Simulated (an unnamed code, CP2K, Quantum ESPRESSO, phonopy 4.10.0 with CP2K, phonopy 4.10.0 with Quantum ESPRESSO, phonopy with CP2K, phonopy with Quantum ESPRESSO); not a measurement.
**GaN (Fm-3m): converging finite-displacement phonons**

Which setting is enough for the force constants of GaN (Fm-3m)?

Method: DFT LDA, plane waves, GBRV ultrasoft pseudopotentials (first level), in Quantum ESPRESSO 7.5.

Most raw output is cut from this account.

### Step 1. Set-up

The structure is cubic, space group Fm-3m (No. 225). The conventional cell has a = 4.270 Å, b = 4.270 Å, c = 4.270 Å, α = 90.00°, β = 90.00°, γ = 90.00°. Ga has 6 N at 2.14 Å nearest. Nearest to N lie 6 Ga at 2.14 Å. Farther neighbours and most contacts between anions are not listed.

As a file:

```
Ga N
1.0
    -2.13524    0.00000    2.13524
     0.00000    2.13524    2.13524
    -2.13524    2.13524    0.00000
Ga N
1 1
Direct
  0.00000 0.00000 0.00000
  0.50000 0.50000 0.50000
```

### Step 2. A first look

A cheap run with smearing and empty bands tells whether the crystal has a gap, which sets the smearing width and the k meshes later on.

This step: DFT LDA, scalar-relativistic, plane waves, PAW; PAW set soft_1 (unnamed code).

File input.yaml:

```yaml
crystal:
  lattice:
    - [-2.135235, 0.0, 2.135235]
    - [0.0, 2.135235, 2.135235]
    - [-2.135235, 2.135235, 0.0]
  atoms:
    - { symbol: Ga, position: [0.0, 0.0, 0.0] }
    - { symbol: "N", position: [0.5, 0.5, 0.5] }
kpoints:
  mp_grid: { grid: [8, 8, 8] }
hamiltonian:
  xc: lda
  pseudopotentials: { kind: paw, paw: { folder: soft_1 }, xc_functional: pbe }
scf:
  occupations: { method: gaussian, width: 0.1 }
output:
  forces: true
  stress: true
  eigenvalues: true
```

The run is started by

```sh
$ dft run input.yaml --threads 4 --pin off --max-ram 9216MiB --backend cpu --events-out ev --progress --plain --runs-dir out
```

It took 0.39 s on 4 threads of Arm Neoverse V1, shared host; peak memory 0.26 GiB; 0.95 s of CPU time.

Worked out from the results:

```yaml
pressure: -13.64 GPa
volume_per_atom: 9.735 Å³
gap_on_the_k_mesh: 0.2243 eV
```

A gap of 0.22 eV on this mesh is too small to trust, so smearing is kept; the start stands at -14 GPa.

### Step 3. Relaxing the cell, Quantum ESPRESSO LDA

A level has its own equilibrium cell, which is sought here; levels that aren't relaxed below take the first one's cell. Plane waves with GBRV ultrasoft potentials: the basis doesn't move with the atoms and converges with the cutoff.

This step: DFT LDA, plane waves, GBRV ultrasoft pseudopotentials (Quantum ESPRESSO 7.5).

File relax.py:

```python
import os
import numpy as np
from ase.io import read, write
from ase.calculators.espresso import Espresso, EspressoProfile
from ase.constraints import FixSymmetry
from ase.optimize import BFGS
from ase.filters import FrechetCellFilter

def calculator(label):
    return Espresso(profile=EspressoProfile(command='mpirun -n 4 pw.x -nk 4', pseudo_dir=os.path.abspath('pseudo')), directory=label,
                    pseudopotentials={'Ga': 'Ga.upf', 'N': 'N.upf'}, kpts=(12, 12, 12),
                    input_data=dict(ecutwfc=61.0, ecutrho=366.0, occupations='smearing', smearing='fd', degauss=0.00735, conv_thr=1e-10,
                                    mixing_beta=0.7, electron_maxstep=200, tprnfor=True, tstress=True))

atoms = read('POSCAR')
atoms.set_constraint(FixSymmetry(atoms, symprec=1e-3))
atoms.calc = calculator('relax')
opt = BFGS(FrechetCellFilter(atoms), trajectory='relax.traj')
if not opt.run(fmax=0.002, steps=80):
    raise RuntimeError('relaxation not converged')
print('cell', atoms.cell.cellpar().round(4), 'volume per atom', round(atoms.get_volume() / len(atoms), 4))
```

File POSCAR:

```
Ga N 
 1.0000000000000000
    -2.1352350000000002    0.0000000000000000    2.1352350000000002
     0.0000000000000000    2.1352350000000002    2.1352350000000002
    -2.1352350000000002    2.1352350000000002    0.0000000000000000
 Ga  N  
   1   1
Direct
 -0.0000000000000000  0.0000000000000000 -0.0000000000000000
  0.5000000000000000  0.5000000000000000  0.5000000000000000
```

The run is started by

```sh
$ python relax.py
```

Step by step:

| step | energy less that of the first step (eV) | volume (Å³) |
| --- | --- | --- |
| 1 | 0.0000 | 19.47 |
| 2 | -0.0220 | 19.15 |
| 3 | -0.0448 | 18.28 |
| 4 | -0.0451 | 18.35 |
| 5 | -0.0451 | 18.35 |

| conventional cell, symmetrised | before | after | change |
| --- | --- | --- | --- |
| a (Å) | 4.270 | 4.187 | -2.0 % |
| b (Å) | 4.270 | 4.187 | -2.0 % |
| c (Å) | 4.270 | 4.187 | -2.0 % |
| volume (Å³/atom) | 9.74 | 9.17 | -5.8 % |

Final coordinates:

```
Ga N
1.0
    -2.09334    0.00000    2.09334
     0.00000    2.09334    2.09334
    -2.09334    2.09334    0.00000
Ga N
1 1
Direct
  0.00000 0.00000 0.00000
  0.50000 0.50000 0.50000
```

Worked out from the results:

```yaml
volume_per_atom: 9.173 Å³
```

The cutoff is raised for this step, since the stress converges more slowly than the forces and a low one would shrink the cell.

### Step 4. Forces on displaced atoms, Quantum ESPRESSO LDA (own cell)

At the zone centre all cells move alike, so single atoms of the unit cell are moved, by 0.02 Å along the few directions that symmetry leaves unlike. A plane-wave run of another program serves as the yardstick of the series.

File forces.py:

```python
import os
import numpy as np
from ase.io import read, write
from ase.calculators.espresso import Espresso, EspressoProfile
from glob import glob

def calculator(label):
    return Espresso(profile=EspressoProfile(command='mpirun -n 4 pw.x -nk 4', pseudo_dir=os.path.abspath('pseudo')), directory=label,
                    pseudopotentials={'Ga': 'Ga.upf', 'N': 'N.upf'}, kpts=(12, 12, 12),
                    input_data=dict(ecutwfc=45.0, ecutrho=270.0, occupations='smearing', smearing='fd', degauss=0.00735, conv_thr=1e-10,
                                    mixing_beta=0.7, electron_maxstep=200, tprnfor=True, tstress=False))

forces = []
for name in sorted(glob('POSCAR-*')):
    atoms = read(name, format='vasp')
    atoms.calc = calculator(name.replace('POSCAR', 'disp'))
    forces.append(atoms.get_forces())
    print(name, 'energy', round(atoms.get_potential_energy(), 6), 'eV  largest force', round(float(abs(forces[-1]).max()), 5), 'eV/A', flush=True)
np.save('forces.npy', np.array(forces))
```

File POSCAR:

```
Ga N 
 1.0000000000000000
    -2.0933384000000008    0.0000000000000000    2.0933384000000008
     0.0000000000000000    2.0933384000000004    2.0933384000000008
    -2.0933384000000004    2.0933384000000004    0.0000000000000000
 Ga  N  
   1   1
Direct
 -0.0000000000000000  0.0000000000000000  0.0000000000000000
  0.4999999999999999  0.5000000000000001  0.5000000000000000
```

File displace.py:

```python
import phonopy
from phonopy.interface.calculator import read_crystal_structure, write_supercells_with_displacements

cell, info = read_crystal_structure('POSCAR', interface_mode='vasp')
ph = phonopy.Phonopy(cell, supercell_matrix=[1, 1, 1], primitive_matrix='P')
ph.generate_displacements(distance=0.02)
write_supercells_with_displacements('vasp', ph.supercell, ph.supercells_with_displacements)
ph.save('phonopy_disp.yaml')
print(len(ph.supercells_with_displacements), 'displaced supercells of', len(ph.supercell), 'atoms')
```

The run is started by

```sh
$ python displace.py
$ python forces.py
```

The largest force component is 0.041 eV/Å. The forces are taken at 45 Ry, well under the cutoff of the relaxation, so they carry a larger basis error.

### Step 5. Force constants by phonopy, Quantum ESPRESSO LDA (own cell)

Forces over shifts give the constants, symmetry fills in the rest, and the drift of the forces is removed so that the acoustic modes vanish at Γ.

File phonons.py:

```python
import numpy as np
import phonopy

ph = phonopy.load('phonopy_disp.yaml', produce_fc=False, is_nac=False)
f = np.load('forces.npy')
ph.forces = f - f.mean(axis=1, keepdims=True)
ph.produce_force_constants()
ph.symmetrize_force_constants()
ph.run_qpoints([[0, 0, 0]])
print('THz', np.round(ph.qpoints.frequencies[0], 3))
ph.set_irreps([0, 0, 0], degeneracy_tolerance=0.05)
ph.show_irreps()
```

The run is started by

```sh
$ python phonons.py
```

Numbers from this step:

* highest optical zone-centre mode (no LO-TO term): 258.9 cm⁻¹
* lowest optical zone-centre mode: 258.9 cm⁻¹

No LO-TO term; unit eigenvectors of the mass-weighted matrix. Modes at Γ, with each element's share of the kinetic energy:

```csv
mode,frequency (cm⁻¹),symmetry,Ga %,N %
1,0.0,T1u,83,17
2,0.0,T1u,83,17
3,0.0,T1u,83,17
4,258.9,T1u,17,83
5,258.9,T1u,17,83
6,258.9,T1u,17,83
```

Displacements in mode 5 (258.9 cm⁻¹), the largest set to 1:
```
Ga1  0.00  0.00 -0.20
N2   0.00  0.00  1.00
```

The lowest optical mode at Γ lies at 259 cm⁻¹.

### Step 6. Displaced cells, shift 0.02 Å

A small shift can drown in the noise of the forces and a large one picks up anharmonic terms, so the shift is scanned. Gaussian orbitals (DZVP-MOLOPT-SR-GTH) carry the states and a plane-wave grid the density; both limit the forces.

This step: DFT LDA, Gaussian and plane waves, DZVP-MOLOPT-SR-GTH basis, GTH pseudopotentials (CP2K 2026.2).

File forces.py:

```python
import os
import numpy as np
from ase.io import read, write
from ase.units import Rydberg
from ase.calculators.cp2k import CP2K
from glob import glob

INP = '''&FORCE_EVAL
 &DFT
  &XC
   &XC_FUNCTIONAL PADE
   &END
  &END
  &MGRID
   REL_CUTOFF 60
  &END
  &QS
   EPS_DEFAULT 1E-12
  &END
  &KPOINTS
   SCHEME MONKHORST-PACK 12 12 12
   GAMMA_CENTERED T
  &END
  &SCF
   EPS_SCF 2E-8
   SCF_GUESS ATOMIC
   ADDED_MOS 8
   &DIAGONALIZATION
   &END
   &MIXING
    METHOD BROYDEN_MIXING
    ALPHA 0.2
    NBUFFER 10
   &END
   &SMEAR
    METHOD FERMI_DIRAC
    ELECTRONIC_TEMPERATURE 1160
   &END
  &END
 &END
&END'''

def calculator(label):
    return CP2K(command='mpirun -n 4 cp2k.psmp -s', label=label, xc=None, basis_set='DZVP-MOLOPT-SR-GTH', basis_set_file='BASIS_MOLOPT',
                potential_file='GTH_POTENTIALS', pseudo_potential='GTH-PADE', cutoff=1200 * Rydberg, max_scf=200,
                stress_tensor=False, print_level='MEDIUM', inp=INP)

forces = []
for name in sorted(glob('POSCAR-*')):
    atoms = read(name, format='vasp')
    atoms.calc = calculator(name.replace('POSCAR', 'disp'))
    forces.append(atoms.get_forces())
    print(name, 'energy', round(atoms.get_potential_energy(), 6), 'eV  largest force', round(float(abs(forces[-1]).max()), 5), 'eV/A', flush=True)
    atoms.calc.close()
np.save('forces.npy', np.array(forces))
```

POSCAR is that of step 4.

displace.py is that of step 4.

The run is started by

```sh
$ python displace.py
$ python forces.py
```

The largest force component is 0.042 eV/Å.

### Step 7. From forces to phonons, shift 0.02 Å

phonons.py is that of step 5.

The run is started by

```sh
$ python phonons.py
```

The highest optical mode goes from 259 cm⁻¹ in the first run to 263 cm⁻¹ in the same cell.

### Step 8. Side by side: Quantum ESPRESSO LDA GBRV ultrasoft 45 (own cell) and CP2K LDA DZVP-MOLOPT-SR-GTH 1200, shift 0.02 A

Both runs label their modes, so like is set beside like.

Worked out from the results:

| Quantity | Value |
| --- | --- |
| root-mean-square difference | 3.79 cm⁻¹ |
| largest difference | 3.79 cm⁻¹ |

Optical modes, paired by symmetry label. Frequencies side by side, by row:

```
q (reciprocal lattice)  mode  Quantum ESPRESSO LDA GBRV ultrasoft 45 (own cell) (cm⁻¹)  CP2K LDA DZVP-MOLOPT-SR-GTH 1200, shift 0.02 A (cm⁻¹)
                 0 0 0     4                                                     258.9                                                  262.7
                 0 0 0     5                                                     258.9                                                  262.7
                 0 0 0     6                                                     258.9                                                  262.7
```

The largest difference on the solved modes is 3.8 cm⁻¹, 1.5 % of the first level's highest frequency, on a mode that goes from 259 to 263 cm⁻¹.

### Step 9. Forces on displaced atoms, shift 0.001 Å

forces.py is that of step 6.

POSCAR is that of step 6.

displace.py, as its differences from that of step 6:

```diff
@@ -5,3 +5,3 @@
 ph = phonopy.Phonopy(cell, supercell_matrix=[1, 1, 1], primitive_matrix='P')
-ph.generate_displacements(distance=0.02)
+ph.generate_displacements(distance=0.001)
 write_supercells_with_displacements('vasp', ph.supercell, ph.supercells_with_displacements)
```

The run is started by

```sh
$ python displace.py
$ python forces.py
```

The largest force component is 0.0022 eV/Å; forces this small want a tight SCF.

### Step 10. Force constants by phonopy, shift 0.001 Å

phonons.py is that of step 7.

The run is started by

```sh
$ python phonons.py
```

The highest optical mode goes from 259 cm⁻¹ in the first run to 263 cm⁻¹ in the same cell.

### Step 11. The two compared: Quantum ESPRESSO LDA GBRV ultrasoft 45 (own cell) and CP2K LDA DZVP-MOLOPT-SR-GTH 1200, shift 0.001 A

Numbers from this step:

| Item | Value |
| --- | --- |
| root-mean-square difference | 4.36 cm⁻¹ |
| largest difference | 4.36 cm⁻¹ |

Optical modes, paired by symmetry label. Frequencies side by side, by row:

| q (reciprocal lattice) | mode | Quantum ESPRESSO LDA GBRV ultrasoft 45 (own cell) (cm⁻¹) | CP2K LDA DZVP-MOLOPT-SR-GTH 1200, shift 0.001 A (cm⁻¹) |
| --- | --- | --- | --- |
| 0 0 0 | 4 | 258.9 | 263.3 |
| 0 0 0 | 5 | 258.9 | 263.3 |
| 0 0 0 | 6 | 258.9 | 263.3 |

The largest difference on the solved modes is 4.4 cm⁻¹, 1.7 % of the first level's highest frequency, on a mode that goes from 259 to 263 cm⁻¹.

### Step 12. Forces on displaced atoms, shift 0.005 Å

forces.py is that of step 9.

POSCAR is that of step 9.

displace.py, as its differences from that of step 9:

```diff
@@ -5,3 +5,3 @@
 ph = phonopy.Phonopy(cell, supercell_matrix=[1, 1, 1], primitive_matrix='P')
-ph.generate_displacements(distance=0.001)
+ph.generate_displacements(distance=0.005)
 write_supercells_with_displacements('vasp', ph.supercell, ph.supercells_with_displacements)
```

The run is started by

```sh
$ python displace.py
$ python forces.py
```

The largest force component is 0.011 eV/Å.

### Step 13. Force constants by phonopy, shift 0.005 Å

phonons.py is that of step 10.

The run is started by

```sh
$ python phonons.py
```

The highest optical mode goes from 259 cm⁻¹ in the first run to 263 cm⁻¹ in the same cell.

### Step 14. Side by side: Quantum ESPRESSO LDA GBRV ultrasoft 45 (own cell) and CP2K LDA DZVP-MOLOPT-SR-GTH 1200, shift 0.005 A

Worked out from the results:

| Item | Value |
| --- | --- |
| root-mean-square difference | 4.11 cm⁻¹ |
| largest difference | 4.11 cm⁻¹ |

Optical modes, paired by symmetry label. Frequencies side by side, by row:

```
q (reciprocal lattice)  mode  Quantum ESPRESSO LDA GBRV ultrasoft 45 (own cell) (cm⁻¹)  CP2K LDA DZVP-MOLOPT-SR-GTH 1200, shift 0.005 A (cm⁻¹)
                 0 0 0     4                                                     258.9                                                     263
                 0 0 0     5                                                     258.9                                                     263
                 0 0 0     6                                                     258.9                                                     263
```

The largest difference on the solved modes is 4.1 cm⁻¹, 1.6 % of the first level's highest frequency, on a mode that goes from 259 to 263 cm⁻¹.

### Step 15. Forces on displaced atoms, shift 0.05 Å

forces.py is that of step 12.

POSCAR is that of step 12.

displace.py, as its differences from that of step 12:

```diff
@@ -5,3 +5,3 @@
 ph = phonopy.Phonopy(cell, supercell_matrix=[1, 1, 1], primitive_matrix='P')
-ph.generate_displacements(distance=0.005)
+ph.generate_displacements(distance=0.05)
 write_supercells_with_displacements('vasp', ph.supercell, ph.supercells_with_displacements)
```

The run is started by

```sh
$ python displace.py
$ python forces.py
```

The largest force component is 0.11 eV/Å.

### Step 16. From forces to phonons, shift 0.05 Å

phonons.py is that of step 13.

The run is started by

```sh
$ python phonons.py
```

The highest optical mode goes from 259 cm⁻¹ in the first run to 264 cm⁻¹ in the same cell.

### Step 17. Side by side: Quantum ESPRESSO LDA GBRV ultrasoft 45 (own cell) and CP2K LDA DZVP-MOLOPT-SR-GTH 1200, shift 0.05 A

Worked out from the results:

```yaml
root_mean_square_difference: 5.44 cm⁻¹
largest_difference: 5.44 cm⁻¹
```

Optical modes, paired by symmetry label. Frequencies side by side, by row:

```
q (reciprocal lattice)  mode  Quantum ESPRESSO LDA GBRV ultrasoft 45 (own cell) (cm⁻¹)  CP2K LDA DZVP-MOLOPT-SR-GTH 1200, shift 0.05 A (cm⁻¹)
                 0 0 0     4                                                     258.9                                                  264.4
                 0 0 0     5                                                     258.9                                                  264.4
                 0 0 0     6                                                     258.9                                                  264.4
```

The largest difference on the solved modes is 5.4 cm⁻¹, 2.1 % of the first level's highest frequency, on a mode that goes from 259 to 264 cm⁻¹.

### Step 18. Displaced cells, shift 0.1 Å

forces.py is that of step 15.

POSCAR is that of step 15.

displace.py, as its differences from that of step 15:

```diff
@@ -5,3 +5,3 @@
 ph = phonopy.Phonopy(cell, supercell_matrix=[1, 1, 1], primitive_matrix='P')
-ph.generate_displacements(distance=0.05)
+ph.generate_displacements(distance=0.1)
 write_supercells_with_displacements('vasp', ph.supercell, ph.supercells_with_displacements)
```

The run is started by

```sh
$ python displace.py
$ python forces.py
```

The largest force component is 0.22 eV/Å.

### Step 19. From forces to phonons, shift 0.1 Å

phonons.py is that of step 16.

The run is started by

```sh
$ python phonons.py
```

The highest optical mode goes from 259 cm⁻¹ in the first run to 270 cm⁻¹ in the same cell.

### Step 20. The two compared: Quantum ESPRESSO LDA GBRV ultrasoft 45 (own cell) and CP2K LDA DZVP-MOLOPT-SR-GTH 1200, shift 0.1 A

Worked out from the results:

| Property | Result |
| --- | --- |
| root-mean-square difference | 11.11 cm⁻¹ |
| largest difference | 11.11 cm⁻¹ |

Optical modes, paired by symmetry label. Frequencies side by side, by row:

```
q (reciprocal lattice)  mode  Quantum ESPRESSO LDA GBRV ultrasoft 45 (own cell) (cm⁻¹)  CP2K LDA DZVP-MOLOPT-SR-GTH 1200, shift 0.1 A (cm⁻¹)
                 0 0 0     4                                                     258.9                                                   270
                 0 0 0     5                                                     258.9                                                   270
                 0 0 0     6                                                     258.9                                                   270
```

The largest difference on the solved modes is 11.1 cm⁻¹, 4.3 % of the first level's highest frequency, on a mode that goes from 259 to 270 cm⁻¹.

[end of part 1 of 2]

[Host names and launcher messages were left out of these logs when they were recorded.]

[Logs are printed without paths, hosts, clocks, repeated set-up lines and the standing remarks that a program may print on its own settings, such as how far it seeks lower states.]

[Hosts, paths, dates, database ids (printed as entryN), source tags and the programs' standing remarks are cut or masked in the printed files.]
